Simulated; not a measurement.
# AlH3 (Fd-3m): a band-gap study from LDA to G0W0 at the band limit, part 2 of 3

The study climbs from cheap functionals to G0W0 on AlH3 (Fd-3m) and then asks what each convergence step is worth.

Density functionals, hybrids, G0W0, plane waves, PAW. Known limits of the many-body steps: not at the basis limit; coarse k mesh.

So far. Step 4 (PBE0): The gap stands +2.23 eV against LDA. Step 5 (Dielectric tensor): One over ε∞ averages 0.27, near the quarter of exact exchange in PBE0.

In doubt: masses and optical values from hybrid runs of this build are listed as unsure (step 10), which bears on the screening that GW takes from such a start.

## Step 6: G0W0, 4×4×4 mesh, 136 empty bands, screening to 48 eV

G0W0 replaces the xc potential by the self-energy, built once from these orbitals. Only a window of levels is corrected, while the sums run over the empty bands that the input names.

This step: G0W0 on LDA, plane waves, PAW.

input.yaml reads:

```yaml
crystal:
  lattice:
    - [0.0, 4.48935055, 4.48935055]
    - [4.48935055, 0.0, 4.48935055]
    - [4.48935055, 4.48935055, 0.0]
  atoms:
    - { symbol: Al, position: [0.625, 0.125, 0.125] }
    - { symbol: Al, position: [0.125, 0.625, 0.125] }
    - { symbol: Al, position: [0.125, 0.125, 0.625] }
    - { symbol: Al, position: [0.125, 0.125, 0.125] }
    - { symbol: H, position: [0.80509041, 0.80509041, 0.19490959] }
    - { symbol: H, position: [0.19490959, 0.19490959, 0.80509041] }
    - { symbol: H, position: [0.80509041, 0.19490959, 0.80509041] }
    - { symbol: H, position: [0.19490959, 0.80509041, 0.19490959] }
    - { symbol: H, position: [0.19490959, 0.80509041, 0.80509041] }
    - { symbol: H, position: [0.80509041, 0.19490959, 0.19490959] }
    - { symbol: H, position: [0.44490959, 0.44490959, 0.05509041] }
    - { symbol: H, position: [0.05509041, 0.05509041, 0.44490959] }
    - { symbol: H, position: [0.44490959, 0.05509041, 0.44490959] }
    - { symbol: H, position: [0.05509041, 0.44490959, 0.05509041] }
    - { symbol: H, position: [0.05509041, 0.44490959, 0.44490959] }
    - { symbol: H, position: [0.44490959, 0.05509041, 0.05509041] }
kpoints:
  mp_grid: { grid: [4, 4, 4] }
hamiltonian:
  xc: lda
scf:
  occupations: { method: fixed }
gw:
  n_empty_bands: 136
  ecut_chi: 48
  qp_bands: [v4, c4]
  qp_kpoints: band_edges
  screening: { model: contour_deformation }
```

Run with:

```sh
> dft run input.yaml --threads 3 --pin off --max-ram 92160MiB --backend cuda --events-out ev --progress --plain --runs-dir out --devices 1 --max-vram 13GiB
```

Numbers of over 12 decimals in the logs are rounded to 6 here.

Output:

```text
GPUs: using 1 of 1 available (devices: 1).
[...]
GPU FFT provider: cuFFT
GPU libraries: cuBLAS 13.8.2, cuFFT 12.4.0, cuSOLVER 12.3.4
Crystal: 16 atoms, lattice volume = 180.959 Å³
Basis set: ecut = 420 eV, 3527 PW (Γ)
Bands: 28, of which v1, the nominal top of the filled ones, is band 12 counted from 1 (11 counted from 0)
Symmetry: 48 space group operations
[...]
k-points: 8 of 64
[...]
0    16      4.3709    -3.4829    -3.5224    -7.9061  0.8094     5.2833     5.2716  root
[...]
7    13      3.0357    -7.1079    -3.3611   -11.6574  0.7971     4.2423     4.2241  root
     7    14      3.0357    -7.1079    -3.3611   -11.6574  0.7971     4.2423     4.2241  root
     7    15      4.7453    -5.6042    -3.9500   -10.7629  0.7868     5.9801     5.9541  root
     7    16      4.7453    -5.6042    -3.9500   -10.7629  0.7868     5.9801     5.9541  root
[key lines of the parts left out:]
SCF converged after 6 iterations
Free energy (F): -2238.932183 eV
Fermi energy:    -0.147301 eV
```

It took 11 s on 1 × NVIDIA H100 80GB HBM3 (shared by 6 runs) with 3 threads of AMD EPYC 7R13 (Zen 3), shared host; peak memory 1.1 GiB; 12 s of CPU time.

This step gave:

```yaml
bands_summed: 148
rpa_eps_infinity_on_this_mesh_eigenvalues: 3.480, 3.480, 3.480
plane_waves_in_the_screening_matrix: 137
g0w0_gap_on_the_mesh: 4.748 eV
k_of_the_valence_top: 0, 0, 0
k_of_the_conduction_bottom: 0, 0, 0
starting_gap_on_the_mesh: 2.848 eV
least_direct_g0w0_gap_on_the_computed_points: 4.748 eV
```

The gap on the mesh goes from 2.85 eV to 4.75 eV, a correction of +1.90 eV, though a band edge has moved to another state.

## Step 7: G0W0, 4×4×4 mesh, 386 empty bands, screening to 96 eV

Bands and screening cutoff are moved together, since each hides the error of the other.

input.yaml, as its differences from that of step 6:

```diff
@@ -29,4 +29,4 @@
 gw:
-  n_empty_bands: 136
-  ecut_chi: 48
+  n_empty_bands: 386
+  ecut_chi: 96
   qp_bands: [v4, c4]
```

Output:

```text
GPUs: using 1 of 1 available (devices: 1).
[...]
GPU FFT provider: cuFFT
GPU libraries: cuBLAS 13.8.2, cuFFT 12.4.0, cuSOLVER 12.3.4
Crystal: 16 atoms, lattice volume = 180.959 Å³
Basis set: ecut = 420 eV, 3527 PW (Γ)
Bands: 28, of which v1, the nominal top of the filled ones, is band 12 counted from 1 (11 counted from 0)
Symmetry: 48 space group operations
[...]
k-points: 8 of 64
[...]
0    16      4.3709    -3.4829    -3.6370    -7.9061  0.8090     5.1657     5.1570  root
[...]
7    13      3.0357    -7.1079    -3.5536   -11.6574  0.7954     4.0439     4.0316  root
     7    14      3.0357    -7.1079    -3.5536   -11.6574  0.7954     4.0439     4.0316  root
     7    15      4.7453    -5.6042    -4.1207   -10.7629  0.7863     5.8020     5.7833  root
     7    16      4.7453    -5.6042    -4.1207   -10.7629  0.7863     5.8020     5.7833  root
[key lines of the parts left out:]
SCF converged after 6 iterations
Free energy (F): -2238.932183 eV
Fermi energy:    -0.147301 eV
```

Run time: 15 s. Hardware: 1 × NVIDIA H100 80GB HBM3 (shared by 6 runs) with 3 threads; peak memory 1.5 GiB.

Numbers from this step:

- bands summed: 398
- RPA ε∞ on this mesh (eigenvalues): 3.436, 3.436, 3.436
- plane waves in the screening matrix: 387
- G0W0 gap on the mesh: 5.054 eV
- k of the valence top: 0, 0, 0
- k of the conduction bottom: 0, 0, 0
- starting gap on the mesh: 2.848 eV
- least direct G0W0 gap on the computed points: 5.054 eV

Against the run with 4×4×4 mesh, 136 empty bands, screening to 48 eV, the gap moves by +0.31 eV.

## Step 8: G0W0, 4×4×4 mesh, 831 empty bands, screening to 160 eV

input.yaml, as its differences from that of step 7:

```diff
@@ -29,4 +29,4 @@
 gw:
-  n_empty_bands: 386
-  ecut_chi: 96
+  n_empty_bands: 831
+  ecut_chi: 160.0
   qp_bands: [v4, c4]
```

Output:

```text
GPUs: using 1 of 1 available (devices: 1).
[...]
GPU FFT provider: cuFFT
GPU libraries: cuBLAS 13.8.2, cuFFT 12.4.0, cuSOLVER 12.3.4
Crystal: 16 atoms, lattice volume = 180.959 Å³
Basis set: ecut = 420 eV, 3527 PW (Γ)
Bands: 28, of which v1, the nominal top of the filled ones, is band 12 counted from 1 (11 counted from 0)
Symmetry: 48 space group operations
[...]
k-points: 8 of 64
[...]
GPU buffer pool allocated for 91125 grid points (all kernels)
[...]
SCF iter   1: F=—  HF=-2238.994553 eV  |F-HF|=—  |Δ(HF+E_count)|=         —  Δρ=1.19e-2  dr2=1.81e-1  ethr=1.77e-3  ⟨swp⟩=5.1  Hψ=954  notcnv=0  defer=101
[...]
SCF iter   6: F=-2238.932183 eV  HF=-2238.932183 eV  |F-HF|=1.24e-10  |Δ(HF+E_count)|=  3.14e-10  Δρ=5.11e-7  dr2=4.15e-10  ethr=1.24e-10  ⟨swp⟩=10.6  Hψ=1598  notcnv=0
SCF 1 converged in 6 iterations: F = -2238.932183 eV  dr2 = 4.15e-10
[...]
G₀W₀ screening: q 1/8
[... further progress lines ...]
[...]
SCF converged after 6 iterations
Free energy (F): -2238.932183 eV
[...]
Internal energy: -2238.932183 eV  (E = F + TS)
E sigma→0 (E₀):  -2238.932183 eV
Fermi energy:    -0.147301 eV
[...]
--- Band table (eV; the first three rows and the last of 8) ---
  k-point 0: bands = [... 8 lower, -3.7129, -3.7129, -0.1473, -0.1473, 2.9238, 4.3709, 4.3709, 4.3709, ... 12 higher]
  k-point 1: bands = [... 8 lower, -3.2479, -2.9487, -0.6356, -0.6356, 3.4887, 3.9614, 4.7897, 4.9395, ... 12 higher]
  k-point 2: bands = [... 8 lower, -2.3337, -1.9220, -1.5073, -1.5073, 3.0893, 3.8688, 4.8745, 4.8745, ... 12 higher]
  k-point 7: bands = [... 8 lower, -2.0786, -2.0786, -1.3258, -1.3258, 3.0357, 3.0357, 4.7453, 4.7453, ... 12 higher]
[...]
0     9     -3.7129   -16.3723     3.0993   -11.7928  0.7281    -5.2555    -5.1931  root
     0    10     -3.7129   -16.3723     3.0993   -11.7928  0.7281    -5.2555    -5.1931  root
     0    11     -0.1473   -15.5426     1.7760   -12.2736  0.7712    -1.6724    -1.6404  root
     0    12     -0.1473   -15.5426     1.7760   -12.2736  0.7712    -1.6724    -1.6404  root
     0    13      2.9238    -2.9882    -3.4289    -7.0671  0.8222     3.5788     3.5738  root
     0    14      4.3709    -3.4829    -3.6855    -7.9061  0.8088     5.1161     5.1085  root
     0    15      4.3709    -3.4829    -3.6855    -7.9061  0.8088     5.1161     5.1085  root
     0    16      4.3709    -3.4829    -3.6855    -7.9061  0.8088     5.1161     5.1085  root
     1     9     -3.2479   -16.0450     2.8164   -11.7952  0.7352    -4.7366    -4.6813  root
     1    10     -2.9487   -15.7604     2.5056   -11.8899  0.7432    -4.3602    -4.3136  root
     1    11     -0.6356   -15.4899     1.8742   -12.1565  0.7677    -2.1280    -2.0947  root
     1    12     -0.6356   -15.4899     1.8742   -12.1565  0.7677    -2.1280    -2.0947  root
     1    13      3.4887    -3.1689    -3.5470    -7.3923  0.8168     4.1709     4.1651  root
     1    14      3.9614    -4.2524    -3.5541    -8.5165  0.8086     4.6781     4.6714  root
     1    15      4.7897    -4.8928    -3.9907    -9.7525  0.7943     5.6713     5.6587  root
     1    16      4.9395    -4.7189    -3.8809    -9.3945  0.7941     5.7447     5.7342  root
     2     9     -2.3337   -15.8780     2.4660   -11.9514  0.7494    -3.8413    -3.7944  root
     2    10     -1.9220   -15.6651     2.1869   -12.0426  0.7579    -3.3973    -3.3576  root
     2    11     -1.5073   -15.3917     2.0593   -11.9422  0.7597    -2.9330    -2.8975  root
     2    12     -1.5073   -15.3917     2.0593   -11.9422  0.7597    -2.9330    -2.8975  root
     2    13      3.0893    -6.2155    -3.7013   -10.8592  0.8007     4.0430     4.0318  root
     2    14      3.8688    -2.6940    -3.4948    -6.8455  0.8205     4.5310     4.5254  root
     2    15      4.8745    -7.3787    -4.0958   -12.3659  0.7743     5.7813     5.7660  root
     2    16      4.8745    -7.3787    -4.0958   -12.3659  0.7743     5.7813     5.7660  root
[...]
7     9     -2.0786   -15.7638     2.3545   -11.9605  0.7522    -3.5715    -3.5274  root
     7    10     -2.0786   -15.7638     2.3545   -11.9605  0.7522    -3.5715    -3.5274  root
     7    11     -1.3258   -15.4885     2.0015   -12.0555  0.7637    -2.7922    -2.7574  root
     7    12     -1.3258   -15.4885     2.0015   -12.0555  0.7637    -2.7922    -2.7574  root
     7    13      3.0357    -7.1079    -3.6408   -11.6574  0.7949     3.9546     3.9444  root
     7    14      3.0357    -7.1079    -3.6408   -11.6574  0.7949     3.9546     3.9444  root
     7    15      4.7453    -5.6042    -4.1937   -10.7629  0.7860     5.7263     5.7103  root
     7    16      4.7453    -5.6042    -4.1937   -10.7629  0.7860     5.7263     5.7103  root
```

Run time: 50 s. Hardware: 1 × NVIDIA H100 80GB HBM3 (shared by 6 runs) with 3 threads; peak memory 2.5 GiB.

This step gave:

```yaml
bands_summed: 843
rpa_eps_infinity_on_this_mesh_eigenvalues: 3.436, 3.436, 3.436
plane_waves_in_the_screening_matrix: 869
q_points_in_the_mesh: 64
g0w0_gap_on_the_mesh: 5.214 eV
k_of_the_valence_top: 0, 0, 0
k_of_the_conduction_bottom: 0, 0, 0
starting_gap_on_the_mesh: 2.848 eV
z_at_the_valence_top: 0.7712
z_at_the_conduction_bottom: 0.8222
least_direct_g0w0_gap_on_the_computed_points: 5.214 eV
```

Against the run with 4×4×4 mesh, 386 empty bands, screening to 96 eV, the gap moves by +0.16 eV.

Limits: finite bands, cutoff and mesh. v1 is the top filled band, c1 the lowest empty one. Levels before and after the correction, in eV, zero at the valence-band top of each column:

```
           conduction bottom  valence top
Kohn-Sham               2.85         0.00
     G0W0               5.21         0.00
```

```
             level  occupation  energy (eV)
Kohn-Sham  Γ v4-v3           2       -3.566
Kohn-Sham  Γ v2-v1           2        0.000
Kohn-Sham     Γ c1           0        3.071
Kohn-Sham  Γ c2-c4           0        4.518
     G0W0  Γ v4-v3           2       -3.553
     G0W0  Γ v2-v1           2        0.000
     G0W0     Γ c1           0        5.214
     G0W0  Γ c2-c4           0        6.749
```

How the two edges are built up, in eV (the quasiparticle level is the starting level plus Σx plus Σc less Vxc):

```
      run               edge  start      Σx     Σc     Vxc     Z     QP
148 bands        valence top  -0.15  -15.54   2.36  -12.27  0.78  -1.05
148 bands  conduction bottom   2.92   -2.99  -3.31   -7.07  0.82   3.70
398 bands        valence top  -0.15  -15.54   1.97  -12.27  0.77  -1.45
398 bands  conduction bottom   2.92   -2.99  -3.39   -7.07  0.82   3.61
843 bands        valence top  -0.15  -15.54   1.78  -12.27  0.77  -1.64
843 bands  conduction bottom   2.92   -2.99  -3.43   -7.07  0.82   3.57
```

 Where G0W0 reorders the edges (148 bands, 398 bands and 843 bands), the two states listed lie further apart at the start than the starting gap.

## Step 9: G0W0@LDA, 2×2×2 mesh, 386 empty bands, screening to 96 eV

Only the mesh changes. It samples the long-range screening, which converges on its own terms. Bands and cutoff differ from the step before, so it is read against an earlier run that matches them.

input.yaml, as its differences from that of step 8:

```diff
@@ -23,3 +23,3 @@
 kpoints:
-  mp_grid: { grid: [4, 4, 4] }
+  mp_grid: { grid: [2, 2, 2] }
 hamiltonian:
@@ -29,4 +29,4 @@
 gw:
-  n_empty_bands: 831
-  ecut_chi: 160.0
+  n_empty_bands: 386
+  ecut_chi: 96
   qp_bands: [v4, c4]
```

Output:

```text
GPUs: using 1 of 1 available (devices: 1).
[...]
GPU FFT provider: cuFFT
GPU libraries: cuBLAS 13.8.2, cuFFT 12.4.0, cuSOLVER 12.3.4
Crystal: 16 atoms, lattice volume = 180.959 Å³
Basis set: ecut = 420 eV, 3527 PW (Γ)
Bands: 28, of which v1, the nominal top of the filled ones, is band 12 counted from 1 (11 counted from 0)
Symmetry: 48 space group operations
[...]
k-points: 3 of 8
[...]
0    16      4.3736    -3.4319    -3.7242    -7.9035  0.8027     5.1297     5.1210  root
[...]
2    13      2.7031    -6.8681    -3.7510   -11.6637  0.7897     3.7632     3.7477  root
     2    14      2.7031    -6.8681    -3.7510   -11.6637  0.7897     3.7632     3.7477  root
     2    15      5.3840    -4.1164    -3.9398    -8.8248  0.7890     6.1621     6.1526  root
     2    16      5.3840    -4.1164    -3.9398    -8.8248  0.7890     6.1621     6.1526  root
[key lines of the parts left out:]
SCF converged after 6 iterations
Free energy (F): -2238.891523 eV
Fermi energy:    -0.140861 eV
```

Wall time 8.4 s (1 × NVIDIA H100 80GB HBM3 (shared by 6 runs) with 3 threads); peak memory 1.2 GiB; 7.1 s of CPU time.

This step gave:

```
bands summed                                 : 398
RPA ε∞ on this mesh (eigenvalues)            : 3.659, 3.659, 3.659
plane waves in the screening matrix          : 387
G0W0 gap on the mesh                         : 5.008 eV
k of the valence top                         : 0, 0, 0
k of the conduction bottom                   : 0, 0, 0
starting gap on the mesh                     : 2.844 eV
least direct G0W0 gap on the computed points : 5.008 eV
```

Against the run with 4×4×4 mesh, 386 empty bands, screening to 96 eV, the gap moves by −0.05 eV.

## Step 10: G0W0@HSE06, 4×4×4 mesh, 386 empty bands, screening to 96 eV

One-shot GW remembers its start. Another functional's orbitals and levels show by how much.

This step: G0W0 on HSE06, plane waves, PAW.

input.yaml, as its differences from that of step 9:

```diff
@@ -23,5 +23,5 @@
 kpoints:
-  mp_grid: { grid: [2, 2, 2] }
+  mp_grid: { grid: [4, 4, 4] }
 hamiltonian:
-  xc: lda
+  xc: hse06
 scf:
```

Output:

```text
GPUs: using 1 of 1 available (devices: 1).
[...]
GPU FFT provider: cuFFT
GPU libraries: cuBLAS 13.8.2, cuFFT 12.4.0, cuSOLVER 12.3.4
Crystal: 16 atoms, lattice volume = 180.959 Å³
Basis set: ecut = 420 eV, 3527 PW (Γ)
Bands: 28, of which v1, the nominal top of the filled ones, is band 12 counted from 1 (11 counted from 0)
Symmetry: 48 space group operations
[...]
k-points: 8 of 64
[...]
0    15      5.1812    -3.3764    -3.2595    -7.1049  0.8426     5.6522     5.6502  root
     0    16      5.1812    -3.3764    -3.2595    -7.1049  0.8426     5.6522     5.6502  root
[...]
7    13      3.7993    -6.7258    -3.2774   -10.7569  0.8307     4.5578     4.5530  root
     7    14      3.7993    -6.7258    -3.2774   -10.7569  0.8307     4.5578     4.5530  root
     7    15      5.5791    -5.2760    -3.7000    -9.7133  0.8239     6.3221     6.3164  root
     7    16      5.5791    -5.2760    -3.7000    -9.7133  0.8239     6.3221     6.3164  root
[key lines of the parts left out:]
Free energy (F): -2342.901251 eV
Fermi energy:    -0.858002 eV
```

Elapsed: 51 s, on 1 × NVIDIA H100 80GB HBM3 (shared by 6 runs) with 3 threads; peak memory 1.7 GiB; 65 s of CPU time.

Numbers from this step:

```yaml
bands_summed: 398
rpa_eps_infinity_on_this_mesh_eigenvalues: 2.705, 2.705, 2.705
plane_waves_in_the_screening_matrix: 387
g0w0_gap_on_the_mesh: 5.859 eV
k_of_the_valence_top: 0, 0, 0
k_of_the_conduction_bottom: 0, 0, 0
starting_gap_on_the_mesh: 4.349 eV
least_direct_g0w0_gap_on_the_computed_points: 5.859 eV
```

Against the run with 4×4×4 mesh, 386 empty bands, screening to 96 eV on LDA, the gap moves by +0.81 eV, while the start moved by +1.50 eV.

## Step 11: G0W0@LDA, 4×4×4 mesh, 386 empty bands, screening to 96 eV, plasmon pole

A plasmon pole stands in for the full frequency dependence of the screening; this run shows what that costs in accuracy.

This step: G0W0 on LDA, plane waves, PAW.

input.yaml, as its differences from that of step 10:

```diff
@@ -25,3 +25,3 @@
 hamiltonian:
-  xc: hse06
+  xc: lda
 scf:
@@ -33,2 +33,2 @@
   qp_kpoints: band_edges
-  screening: { model: contour_deformation }
+  screening: { model: godby_needs }
```

Output:

```text
GPUs: using 1 of 1 available (devices: 1).
[...]
GPU FFT provider: cuFFT
GPU libraries: cuBLAS 13.8.2, cuFFT 12.4.0, cuSOLVER 12.3.4
Crystal: 16 atoms, lattice volume = 180.959 Å³
Basis set: ecut = 420 eV, 3527 PW (Γ)
Bands: 28, of which v1, the nominal top of the filled ones, is band 12 counted from 1 (11 counted from 0)
Symmetry: 48 space group operations
[...]
k-points: 8 of 64
[...]
3    10     -2.9950   -15.7733     2.7493   -11.7799  0.8262    -4.3753    -4.2391  root ?
[...]
7    13      3.0357    -7.1079    -3.5022   -11.6574  0.7998     4.0931     4.0830  root
     7    14      3.0357    -7.1079    -3.5022   -11.6574  0.7998     4.0931     4.0830  root
     7    15      4.7453    -5.6042    -4.0514   -10.7629  0.8083     5.8780     5.8526  root
     7    16      4.7453    -5.6042    -4.0514   -10.7629  0.8083     5.8780     5.8526  root
[key lines of the parts left out:]
SCF converged after 6 iterations
Free energy (F): -2238.932183 eV
Fermi energy:    -0.147301 eV
```

Run time: 34 s. Hardware: 1 × NVIDIA H100 80GB HBM3 (shared by 6 runs) with 3 threads; peak memory 2.3 GiB.

This step gave:

```
bands summed                                 : 398
plasmon-pole fit frequency                   : 13.52 eV
RPA ε∞ on this mesh (eigenvalues)            : 3.436, 3.436, 3.436
plane waves in the screening matrix          : 387
G0W0 gap on the mesh                         : 5.030 eV
k of the valence top                         : 0, 0, 0
k of the conduction bottom                   : 0, 0, 0
starting gap on the mesh                     : 2.848 eV
least direct G0W0 gap on the computed points : 5.030 eV
```

Against the run with 4×4×4 mesh, 386 empty bands, screening to 96 eV, the gap moves by −0.02 eV.

(Continued in part 3 of 3.)

[Paths, hosts, dates, memory and timing lines, banners, echoed tables and standing remarks are left out of the program output.]

[Logs are printed without paths, hosts, clocks, repeated set-up lines and the standing remarks that a program may print on its own settings, such as how far it seeks lower states.]

[Runs of the session that timed out or met a known fault of the program may be left out.]

[Cells called generated may have been cut or substituted from an entry of the Crystallography Open Database or the Materials Project.]

[Hosts, paths, dates, database ids (printed as entryN), source tags and the programs' standing remarks are cut or masked in the printed files.]
